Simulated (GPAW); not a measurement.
**How C absorbs and reflects light**

Aim: the dielectric function of C, and the optical constants that follow from it.

Method: DFT, PBE, plane-wave PAW (GPAW data sets), scalar-relativistic, RPA, optical limit, in GPAW 26.7.0.

## 1. The starting structure

Symmetry: Fd-3m, No. 227, cubic system. Conventional cell: a = 3.567 Å, b = 3.567 Å, c = 3.567 Å, α = 90.00°, β = 90.00°, γ = 90.00°. C has 4 C at 1.54 Å nearest.

## 2. Ground state

The self-consistent density comes first; it also tells whether there is a gap, which decides the occupations and the need for a Drude term.

This step: DFT, PBE, plane-wave PAW (GPAW data sets), scalar-relativistic, ground state (GPAW 26.7.0).

Input file gs.py:

```python
from ase import Atoms
from ase.dft.bandgap import bandgap
from gpaw import GPAW, PW, FermiDirac

atoms = Atoms(['C', 'C'],
              cell=[[0.000000000000, 1.783370000000, 1.783370000000],
                    [1.783370000000, 0.000000000000, 1.783370000000],
                    [1.783370000000, 1.783370000000, 0.000000000000]],
              scaled_positions=[[0.750000000000, 0.750000000000, 0.750000000000],
                                [0.500000000000, 0.500000000000, 0.500000000000]],
              pbc=[True, True, True])
atoms.calc = GPAW(mode=PW(500), xc='PBE', kpts={'size': (11, 11, 11), 'gamma': True},
                  occupations=FermiDirac(0.05), maxiter=150, txt='gs.txt')
print('energy (eV)', atoms.get_potential_energy())
print('Fermi level (eV)', atoms.calc.get_fermi_level())
print('valence electrons', atoms.calc.get_number_of_electrons())
print('gap (eV)', bandgap(atoms.calc, output=None)[0])
print('direct gap (eV)', bandgap(atoms.calc, direct=True, output=None)[0])
atoms.calc.write('gs.gpw')
```

Command:

```console
> OMP_NUM_THREADS=1 python gs.py
```

Numbers of over 12 decimals in the logs are rounded to 6 here.

Output:

```text
__  _  _
 | _ |_)|_||  |
 |__||  | ||/\| - 26.7.0

Versions:
  Python: 3.12.14
  ASE:    3.29.0
  Numpy:  2.5.5
  Scipy:  1.18.1
  Libxc:  7.0.0

Input parameters:
  mode=PW(ecut=500.0),
  kpts=MonkhorstPack(size=(11, 11, 11), gamma=True),
  maxiter=150,
  occupations=Occupations(name='fermi-dirac', width=0.05, fixmagmom=False),
  xc=XC(name='PBE')

Diagonalizing LCAO Hamiltonian
Converting LCAO to pw mode

          C
       C

Atoms  # Å, Bohr magnetons
|   | symbol |        x |        y |        z |    initial magnetic moments |
| 0 |      C | 2.675055 | 2.675055 | 2.675055 | ( 0.0000,  0.0000,  0.0000) |
| 1 |      C | 1.783370 | 1.783370 | 1.783370 | ( 0.0000,  0.0000,  0.0000) |

Unit cell  # Å
| periodic |        x |        y |        z |  lengths |    angles |
|      yes | 0.000000 | 1.783370 | 1.783370 | 2.522066 | 60.000000 |
|      yes | 1.783370 | 0.000000 | 1.783370 | 2.522066 | 60.000000 |
|      yes | 1.783370 | 1.783370 | 0.000000 | 2.522066 | 60.000000 |

Number of symmetries: 24
Symmetry operations  # r_c * U_cc + t_c -> r_c
|    | kind |            matrix            |
|  0 |  E   |  1, 0, 0,  0, 1, 0,  0, 0, 1 |
|  1 |  σ   |  1, 0, 0,  0, 0, 1,  0, 1, 0 |
|  2 |  σ   |  1, 0,-1,  0, 1,-1,  0, 0,-1 |
|  3 |  C3  |  1, 0,-1,  0, 0,-1,  0, 1,-1 |
|  4 |  C3  |  1,-1, 0,  0,-1, 1,  0,-1, 0 |
|  5 |  σ   |  1,-1, 0,  0,-1, 0,  0,-1, 1 |
|  6 |  σ   |  0, 1, 0,  1, 0, 0,  0, 0, 1 |
|  7 |  C3  |  0, 1, 0,  0, 0, 1,  1, 0, 0 |
|  8 |  C2  |  0, 1,-1,  1, 0,-1,  0, 0,-1 |
|  9 |  S4  |  0, 1,-1,  0, 0,-1,  1, 0,-1 |
| 10 |  C3  |  0, 0, 1,  1, 0, 0,  0, 1, 0 |
| 11 |  σ   |  0, 0, 1,  0, 1, 0,  1, 0, 0 |
| 12 |  S4  |  0, 0,-1,  1, 0,-1,  0, 1,-1 |
| 13 |  C3  |  0, 0,-1,  0, 1,-1,  1, 0,-1 |
| 14 |  S4  |  0,-1, 1,  1,-1, 0,  0,-1, 0 |
| 15 |  C2  |  0,-1, 1,  0,-1, 0,  1,-1, 0 |
| 16 |  C3  |  0,-1, 0,  1,-1, 0,  0,-1, 1 |
| 17 |  S4  |  0,-1, 0,  0,-1, 1,  1,-1, 0 |
| 18 |  S4  | -1, 1, 0, -1, 0, 1, -1, 0, 0 |
| 19 |  C3  | -1, 1, 0, -1, 0, 0, -1, 0, 1 |
| 20 |  C3  | -1, 0, 1, -1, 1, 0, -1, 0, 0 |
| 21 |  S4  | -1, 0, 1, -1, 0, 0, -1, 1, 0 |
| 22 |  σ   | -1, 0, 0, -1, 1, 0, -1, 0, 1 |
| 23 |  C2  | -1, 0, 0, -1, 0, 1, -1, 1, 0 |

BZ-sampling:
  Number of BZ points: 1331
  Number of IBZ points: 56

  Monkhorst-Pack size: [11, 11, 11]
  Monkhorst-Pack shift: [0, 0, 0]

K-points  # in reciprocal-cell coordinates
|     |                                coordinates |     weight |
|   0 | (  0.00000000,   0.00000000,   0.00000000) | 0.00075131 |
|   1 | (  0.09090909,   0.09090909,   0.00000000) | 0.00450789 |
|   2 | (  0.09090909,   0.09090909,   0.09090909) | 0.00601052 |
|   3 | (  0.18181818,   0.09090909,   0.09090909) | 0.00901578 |
|   4 | (  0.18181818,   0.18181818,   0.00000000) | 0.00450789 |
|   5 | (  0.18181818,   0.18181818,   0.09090909) | 0.01803156 |
|   6 | (  0.18181818,   0.18181818,   0.18181818) | 0.00601052 |
|   7 | (  0.27272727,   0.18181818,   0.09090909) | 0.01803156 |
|   8 | (  0.27272727,   0.18181818,   0.18181818) | 0.01803156 |
|   9 | (  0.27272727,   0.27272727,   0.00000000) | 0.00450789 |
| ... |                                            |            |
|  55 | (  0.45454545,   0.45454545,   0.45454545) | 0.00601052 |

Plane wave coefficients: 299
Cutoff: 500.0 eV

Spin-components: 1 (collinear spins)
Bands:           8
Projectors:      10
Spin-degeneracy: 2
Datatype:        complex128

Parallelization:
  kpt:    1
  domain: 1
  band:   1

Density:
  Valence electrons: 8.0
  Components: 1
  Grid points: [14 14 14]
  Charge: 0.0  # |e|

Potential:
  Grid points: [14 14 14]

species:
  C:
    name:    Carbon
    id:
    Z:       6.0
    valence: 4
    core:    2
    charge:  0.0  # [|e|]
    compensation charges:
      type: gauss
      rc: 0.20  # [Å]
      lmax: 2
    cutoffs:
      filter: 1.14  # [Å]
      core: 1.14  # [Å]
    projectors
    | kind |    occ | energy [eV] | rcut [Å] |
    |   2s |  2.000 |     -13.751 |    0.635 |
    |   2p |  2.000 |      -5.284 |    0.635 |
    |    s |        |      13.461 |    0.635 |
    |    p |        |      21.927 |    0.635 |
    |    d |        |       0.000 |    0.635 |

    Using partial waves for C as LCAO basis

Reference energy: -2055.256231  # eV

eigensolver:
  PPCG
  Converge bands: occupied
  niter=2

density mixing:
  MSR1-Mixer
  Pratt-step length: 0.05
  Maximum mixing coefficient: 0.75
  Old densities: 10
  SVD Regularization: 0.005
  Good broyden scale: 1.0
  Trust region scale: 1.0
  Backstep threshold: 4.0
  History deletion threshold: 6.0
  Fourier metric: weight=20.0, sigma=0.015

occupation numbers:
  Fermi-Dirac:
    width: 0.0500  # eV

poisson solver:
  ecut: 4000.0  # eV

xc functional:
  name: PBE with 2 nearest neighbor stencil

convergence criteria:
- Maximum [total energy] change in last 3 cyles: 0.0005 eV / valence electron
- Maximum integral of absolute [dens]ity change: 0.0001 electrons / valence electron
- Maximum integral of absolute [eigenst]ate change: 4e-08 eV^2 / valence electron
maximum number of iterations: 150

SCF iterations
|iter     |      energy | eigst |  dens |
|iter:   1||  -18.662033 | +0.04 |       |
|iter:   2||  -18.593846 | -2.65 | -0.80 |
|iter:   3||  -18.172344 | -1.46 | -0.83 |
|iter:   4||  -18.168233 | -2.56 | -1.48 |
|iter:   5||  -18.168853 | -4.54 | -2.22 |
|iter:   6||  -18.168857c| -6.40 | -3.30 |
|iter:   7||  -18.168857c| -7.98c| -4.04c|

Converged in 7 steps
SCF loop duration: 2.029 s (0.290 s/step)
Energy contributions relative to reference atoms: (reference = -2055.256231)

Energy contributions:
  Kinetic:          16.459255
  Coulomb:         -15.505732
  Zero:              0.021955
  External:          0.000000
  Xc:              -19.144335
  Entropy:           0.000000
  Spinorbit:         0.000000
  ----------------------------
  Free energy:     -18.168857
  Extrapolated:    -18.168857

dipole moment: (2.140847, 2.140847, 2.140847)  # |e|*Ang

Fermi level: 13.851
Eigenvalues  # (at kpt = [0.000, 0.000, 0.000])
| band index |      eig [eV] | occ [0-2] |
|          0 |        -9.413 |     2.000 |
|          1 |        12.069 |     2.000 |
|          2 |        12.069 |     2.000 |
|          3 |        12.069 |     2.000 |
|          4 |        17.666 |     0.000 |
|          5 |        17.666 |     0.000 |
|          6 |        17.666 |     0.000 |
|          7 |        25.405 |     0.000 |

Gap: 4.129 eV
Transition (v -> c):
  (s=0, k=0, n=3, [0.00, 0.00, 0.00]) -> (s=0, k=20, n=4, [0.36, 0.36, 0.00])
Direct/indirect transitions are different
Direct gap: 5.597 eV
Transition at: (s=0, k=0, n=3, [0.00, 0.00, 0.00])

--- standard output ---
energy (eV) -18.168857
Fermi level (eV) 13.851375
valence electrons 8.0
gap (eV) 4.128919
direct gap (eV) 5.596739
```

The job ended after 4.4 s (1 thread of Intel Xeon Platinum 8488C (Sapphire Rapids), shared host; peak memory 0.12 GiB).

Read-outs, printed or worked out from the files:

- energy: -18.17 eV
- Fermi energy: 13.85 eV
- gap on the k-mesh: 4.129 eV
- direct gap on the mesh: 5.597 eV
- electrons: 8

There is a gap, 4.13 eV on this mesh (points off the mesh can give less), so no carriers' term is needed.

## 3. Bands for the response

At the fixed density, many empty bands are solved on the mesh of the response, since the spectrum sums over them.

This step: DFT, PBE, plane-wave PAW (GPAW data sets), scalar-relativistic, bands at fixed density (GPAW 26.7.0).

Input file nscf.py:

```python
from ase.dft.bandgap import bandgap
from gpaw import GPAW, FermiDirac

calc = GPAW('gs.gpw').fixed_density(kpts={'size': (17, 17, 17), 'gamma': True}, nbands=19, convergence={'bands': 13},
                                    occupations=FermiDirac(0.001), txt='nscf.txt')
print('gap (eV)', bandgap(calc, output=None)[0])
print('direct gap (eV)', bandgap(calc, direct=True, output=None)[0])
print('top band over the Fermi level (eV)', min(calc.get_eigenvalues(kpt=k)[12] for k in range(len(calc.get_ibz_k_points()))) - calc.get_fermi_level())
calc.write('full.gpw', mode='all')
```

Command:

```console
> OMP_NUM_THREADS=1 python nscf.py
```

Output:

```text
Diagonalizing LCAO Hamiltonian
Converting LCAO to pw mode
convergence criteria:
- Maximum integral of absolute [eigenst]ate change: 4e-08 eV^2 / valence electron
maximum number of iterations: 150

SCF iterations
|iter     |      energy | eigst |  dens |
|iter:   1||             | +2.78 |       |
|iter:   2||             | +1.02 |       |
|iter:   3||             | -1.27 |       |
|iter:   4||             | -3.02 |       |
|iter:   5||             | -5.03 |       |
|iter:   6||             | -6.61 |       |
|iter:   7||             | -7.88c|       |
SCF steps: 7
  __  _  _
 | _ |_)|_||  |
 |__||  | ||/\| - 26.7.0

Versions:
  Python: 3.12.14
  ASE:    3.29.0
  Numpy:  2.5.5
  Scipy:  1.18.1
  Libxc:  7.0.0

Input parameters:
  mode=PW(ecut=500.0),
  convergence={'bands': 13},
  gpts=array([14, 14, 14]),
  kpts=MonkhorstPack(size=(17, 17, 17), gamma=True),
  maxiter=150,
  nbands=19,
  occupations=Occupations(name='fermi-dirac', width=0.001, fixmagmom=False),
  parallel={},
  xc=XC(name='PBE')

--- standard output ---
gap (eV) 4.132085
direct gap (eV) 5.596739
top band over the Fermi level (eV) 25.764189
```

It took 11 s on 1 thread; peak memory 0.15 GiB.

Read-outs, printed or worked out from the files:

```
gap on the k-mesh : 4.132 eV
```

## 4. Dielectric function, RPA

Local fields let the induced charge screen the field inside the cell, which as a rule lowers ε, most along directions where the density is uneven.

This step: DFT, PBE, plane-wave PAW (GPAW data sets), scalar-relativistic, RPA, optical limit (GPAW 26.7.0).

Input file df.py:

```python
from gpaw.response.df import DielectricFunction

df = DielectricFunction('full.gpw', frequencies={'type': 'nonlinear', 'domega0': 0.03, 'omega2': 8},
                        ecut=50,
                        eta=0.15,
                        nbands=13,
                        txt='df.txt')
for direction in ['x']:
    df.get_dielectric_function(xc='RPA', direction=direction, filename=f'df_{direction}.csv')
```

Command:

```console
> OMP_NUM_THREADS=1 python df.py
```

Output:

```text
Using integrator: PointIntegrator
NonLinearFrequencyDescriptor(from 0.000 to 64.253 eV, 496 points)
Nonperiodic BCs:  [False False False]
Using integrator: PointIntegrator
NonLinearFrequencyDescriptor(from 0.000 to 64.253 eV, 496 points)
Nonperiodic BCs:  [False False False]

Calculating chi0 body with:
    Ground state adapter containing:
    Number of spins: 1
    Number of kpoints: 4913
    Number of irreducible kpoints: 165
    Number of completely occupied states: 4
    Number of partially occupied states: 4

    Linear response parametrization:
    q_c: [0.0, 0.0, 0.0]
    Number of frequency points: 496
    Planewave cutoff: 50.0
    Number of bands: 13
    Number of planewaves: 15
    Broadening (eta): 0.15

Integrating chi0 body.

Symmetries of q_c:
    Direct symmetries (Uq -> q): 24
    Indirect symmetries (TUq -> q): 24
In total 48 allowed symmetries.

165 groups of equivalent kpoints. 96.641563% reduction.

Integral kind: spectral function

Calculating chi0 optical extensions with:
    Ground state adapter containing:
    Number of spins: 1
    Number of kpoints: 4913
    Number of irreducible kpoints: 165
    Number of completely occupied states: 4
    Number of partially occupied states: 4

    Linear response parametrization:
    Number of frequency points: 496
    Planewave cutoff: 50.0
    Number of bands: 13
    Number of planewaves: 15
    Broadening (eta): 0.15
Integrating chi0 head and wings.

Symmetries of q_c:
    Direct symmetries (Uq -> q): 24
    Indirect symmetries (TUq -> q): 24
In total 48 allowed symmetries.

165 groups of equivalent kpoints. 96.641563% reduction.

Integral kind: spectral function wings
```

Run time: 2.7 s. Hardware: 1 thread; peak memory 0.17 GiB.

This step gave:

```
electronic dielectric constant ε∞, mean over x, y and z (by symmetry where fewer were run) : 5.777
main peak of Im epsilon, first axis                                                        : 11.07 eV
```

Some rows of df_x.csv (energy; Re and Im without local fields; Re and Im with them):

```text
0.000000, 5.921269, 0.000000, 5.776488, -0.000000
0.429336, 5.929592, 0.005836, 5.784429, 0.005568
0.878195, 5.956354, 0.012118, 5.809959, 0.011559
1.347938, 6.005048, 0.019112, 5.856399, 0.018224
1.840057, 6.080672, 0.027214, 5.928495, 0.025938
2.356191, 6.190589, 0.037052, 6.033223, 0.035290
2.898142, 6.346165, 0.049722, 6.181329, 0.047310
3.467895, 6.566210, 0.067376, 6.390563, 0.064019
4.067647, 6.885530, 0.095105, 6.693681, 0.090186
4.699832, 7.382906, 0.149743, 7.164649, 0.141569
5.367152, 8.337724, 0.376849, 8.065224, 0.354592
6.072622, 8.530016, 2.343879, 8.257779, 2.202584
6.819608, 8.230558, 3.381994, 7.992515, 3.166747
7.611886, 8.964558, 3.526818, 8.680422, 3.301129
8.453705, 8.854470, 4.792928, 8.661942, 4.514236
9.349861, 9.426370, 6.057140, 9.270233, 5.676449
10.305790, 11.310132, 10.734698, 11.174533, 9.980100
11.327680, 1.298914, 15.959239, 2.004872, 15.518678
12.422601, -5.242365, 6.664533, -5.100047, 6.697311
13.598673, -3.318041, 9.047131, -2.989627, 9.160987
```

The Im ε, E ∥ x has structure finer than the step of the table below, so its rows give means over 0.5 eV, whole bins alone (the curve runs from 0 to 14.0 eV). Peaks (eV: height): 11.10: 21.5, 11.71: 21.6, 13.60: 9.16.

Values under the direct gap are tails of Lorentzian lines. Im ε, E ∥ x against photon energy; means over each step:

photon energy (eV), Im ε, E ∥ x and a bar:
```
      0.5        0.0 
      1.0        0.0 
      1.5        0.0 
      2.0        0.0 
      2.5        0.0 
      3.0        0.1 
      3.5        0.1 
      4.0        0.1 
      4.5        0.1 
      5.0        0.2 
      5.5        0.5 #
      6.0        1.8 ###
      6.5        2.3 ####
      7.0        2.8 #####
      7.5        3.4 ######
      8.0        3.7 ######
      8.5        4.4 #######
      9.0        5.1 ########
      9.5        6.0 ##########
     10.0        7.3 ############
     10.5       10.6 #################
     11.0       18.3 ##############################
     11.5       18.1 ##############################
     12.0       13.8 #######################
     12.5        6.7 ###########
     13.0        6.3 ##########
     13.5        8.4 ##############
```

Table of Re ε, E ∥ x by photon energy:

```tsv
photon energy (eV)	Re ε, E ∥ x
0.0	5.78
0.5	5.79
1.0	5.82
1.5	5.88
2.0	5.96
2.5	6.07
3.0	6.21
3.5	6.40
4.0	6.65
4.5	6.99
5.0	7.49
5.5	8.32
6.0	8.69
6.5	9.06
7.0	8.15
7.5	8.38
8.0	8.53
8.5	8.61
9.0	9.38
9.5	9.72
10.0	10.9
10.5	11.1
11.0	9.88
11.5	4.13
12.0	-8.56
12.5	-4.38
13.0	-1.50
13.5	-1.74
```

The refractive index n and extinction k by photon energy:

```tsv
photon energy (eV)	n	k
0.0	2.40	0
0.5	2.41	0.00135
1.0	2.41	0.00274
1.5	2.42	0.00423
2.0	2.44	0.00587
2.5	2.46	0.00776
3.0	2.49	0.0100
3.5	2.53	0.0129
4.0	2.58	0.0168
4.5	2.64	0.0228
5.0	2.74	0.0349
5.5	2.89	0.0918
6.0	2.97	0.376
6.5	3.03	0.368
7.0	2.89	0.436
7.5	2.95	0.546
8.0	2.98	0.583
8.5	3.03	0.742
9.0	3.17	0.807
9.5	3.25	0.908
10.0	3.45	1.00
10.5	3.61	1.40
11.0	4.05	2.55
11.5	3.31	2.61
12.0	1.88	3.48
12.5	1.30	2.47
13.0	1.55	1.98
13.5	1.92	2.33
```

The Im ε, E ∥ x has structure finer than the step of the table below, so its rows give means over 0.25 eV, whole bins alone (the curve runs from 0 to 14.0 eV). Peaks (eV: height): without local fields 11.029: 22.7, 11.710: 21.5, 13.599: 9.05; with local fields 11.103: 21.5, 11.710: 21.6, 13.599: 9.16.

Values under the direct gap are tails of Lorentzian lines. The Im ε, E ∥ x by photon energy; means over each step:

```tsv
photon energy (eV)	without local fields	with local fields
0.25	0.00339	0.00324
0.50	0.00681	0.00650
0.75	0.0103	0.00982
1.00	0.0139	0.0132
1.25	0.0176	0.0168
1.50	0.0215	0.0205
1.75	0.0257	0.0245
2.00	0.0301	0.0287
2.25	0.0349	0.0333
2.50	0.0401	0.0382
2.75	0.0460	0.0438
3.00	0.0525	0.0500
3.25	0.0600	0.0570
3.50	0.0686	0.0652
3.75	0.0789	0.0749
4.00	0.0914	0.0867
4.25	0.107	0.101
4.50	0.128	0.121
4.75	0.157	0.149
5.00	0.204	0.192
5.25	0.299	0.282
5.50	0.569	0.535
5.75	1.05	0.983
6.00	2.19	2.05
6.25	1.84	1.72
6.50	2.44	2.27
6.75	3.39	3.17
7.00	2.78	2.59
7.25	3.32	3.10
7.50	3.50	3.29
7.75	3.92	3.66
8.00	3.85	3.57
8.25	4.46	4.16
8.50	4.73	4.46
8.75	4.63	4.34
9.00	5.47	5.09
9.25	6.06	5.64
9.50	6.32	5.95
9.75	6.76	6.37
10.00	7.58	7.04
10.25	9.96	9.24
10.50	11.0	10.3
10.75	14.2	13.2
11.00	21.0	19.8
11.25	18.2	17.6
11.50	18.1	17.6
11.75	20.0	20.2
12.00	12.9	13.3
12.25	8.30	8.45
12.50	6.48	6.49
12.75	6.04	6.00
13.00	6.27	6.20
13.25	7.34	7.24
13.50	8.74	8.78
13.75	7.73	7.88
```

The loss function −Im 1/ε at q → 0, E ∥ x has structure finer than the step of the table below, so its rows give means over 0.5 eV, whole bins alone (the curve runs from 0 to 14.0 eV). Peaks (eV: height): 13.00: 0.154.

Values under the direct gap are tails of Lorentzian lines. Table of loss function −Im 1/ε at q → 0, E ∥ x by energy loss; means over each step:

```tsv
energy loss (eV)	loss function −Im 1/ε at q → 0, E ∥ x
0.5	1.9e-4
1.0	3.9e-4
1.5	5.9e-4
2.0	8.1e-4
2.5	0.00104
3.0	0.00129
3.5	0.00159
4.0	0.00196
4.5	0.00248
5.0	0.00348
5.5	0.00772
6.0	0.0229
6.5	0.0276
7.0	0.0363
7.5	0.0398
8.0	0.0418
8.5	0.0457
9.0	0.0442
9.5	0.0470
10.0	0.0424
10.5	0.0435
11.0	0.0426
11.5	0.0546
12.0	0.0552
12.5	0.105
13.0	0.148
13.5	0.111
```

Optical constants at common wavelengths, from n + ik = √ε:

```tsv
wavelength (nm)	n	k	R (%)	1/α
1550	2.41	0.002	17.1	57 µm
800	2.43	0.004	17.3	15 µm
633	2.44	0.006	17.5	8.8 µm
450	2.48	0.009	18.1	4.0 µm
405	2.50	0.010	18.3	3.1 µm
248	2.74	0.035	21.6	566 nm
193	3.01	0.324	25.6	47 nm
```

Below the direct gap, k and the depth come from the tails of the Lorentzian lines, not from transitions.

Rows near the edge hang on the gap, which this functional as a rule makes too small, and phonon-assisted absorption is left out.

## 5. What came out

```yaml
electronic_dielectric_constant_eps_infinity_mean_over_x_y_and_z_by_symmetry_where_fewer_were_run_rpa: 5.78
main_peak_of_im_epsilon_first_axis: 11.1 eV
```

In words: At this level (PBE, RPA) C has ε∞ = 5.78 and n = 2.41 at 1550 nm, and Im ε peaks at 11.1 eV. On the mesh the gap is 4.13 eV and the least direct gap 5.60 eV, so on this mesh the band edges lie at different points. Local fields change the static value along x from 5.92 to 5.78 (-2 %). Distinct maxima of Im ε, read by a parabola through the highest points, lie at 6.75 eV (3.4), 11.07 eV (22), 11.70 eV (22) and 13.57 eV (9.2). Excitons and phonon-assisted transitions are missing; PBE gaps are as a rule too small, which pulls the onset down and ε∞ up. The sum runs over mesh points, so small or evenly spaced maxima can still be ripples of the mesh.

[Machine, clock and banner lines and Python warnings are left out of the logs.]

[Logs are printed without paths, hosts, clocks, repeated set-up lines and the standing remarks that a program may print on its own settings, such as how far it seeks lower states.]

[Hosts, paths, dates, database ids (printed as entryN), source tags and the programs' standing remarks are cut or masked in the printed files.]
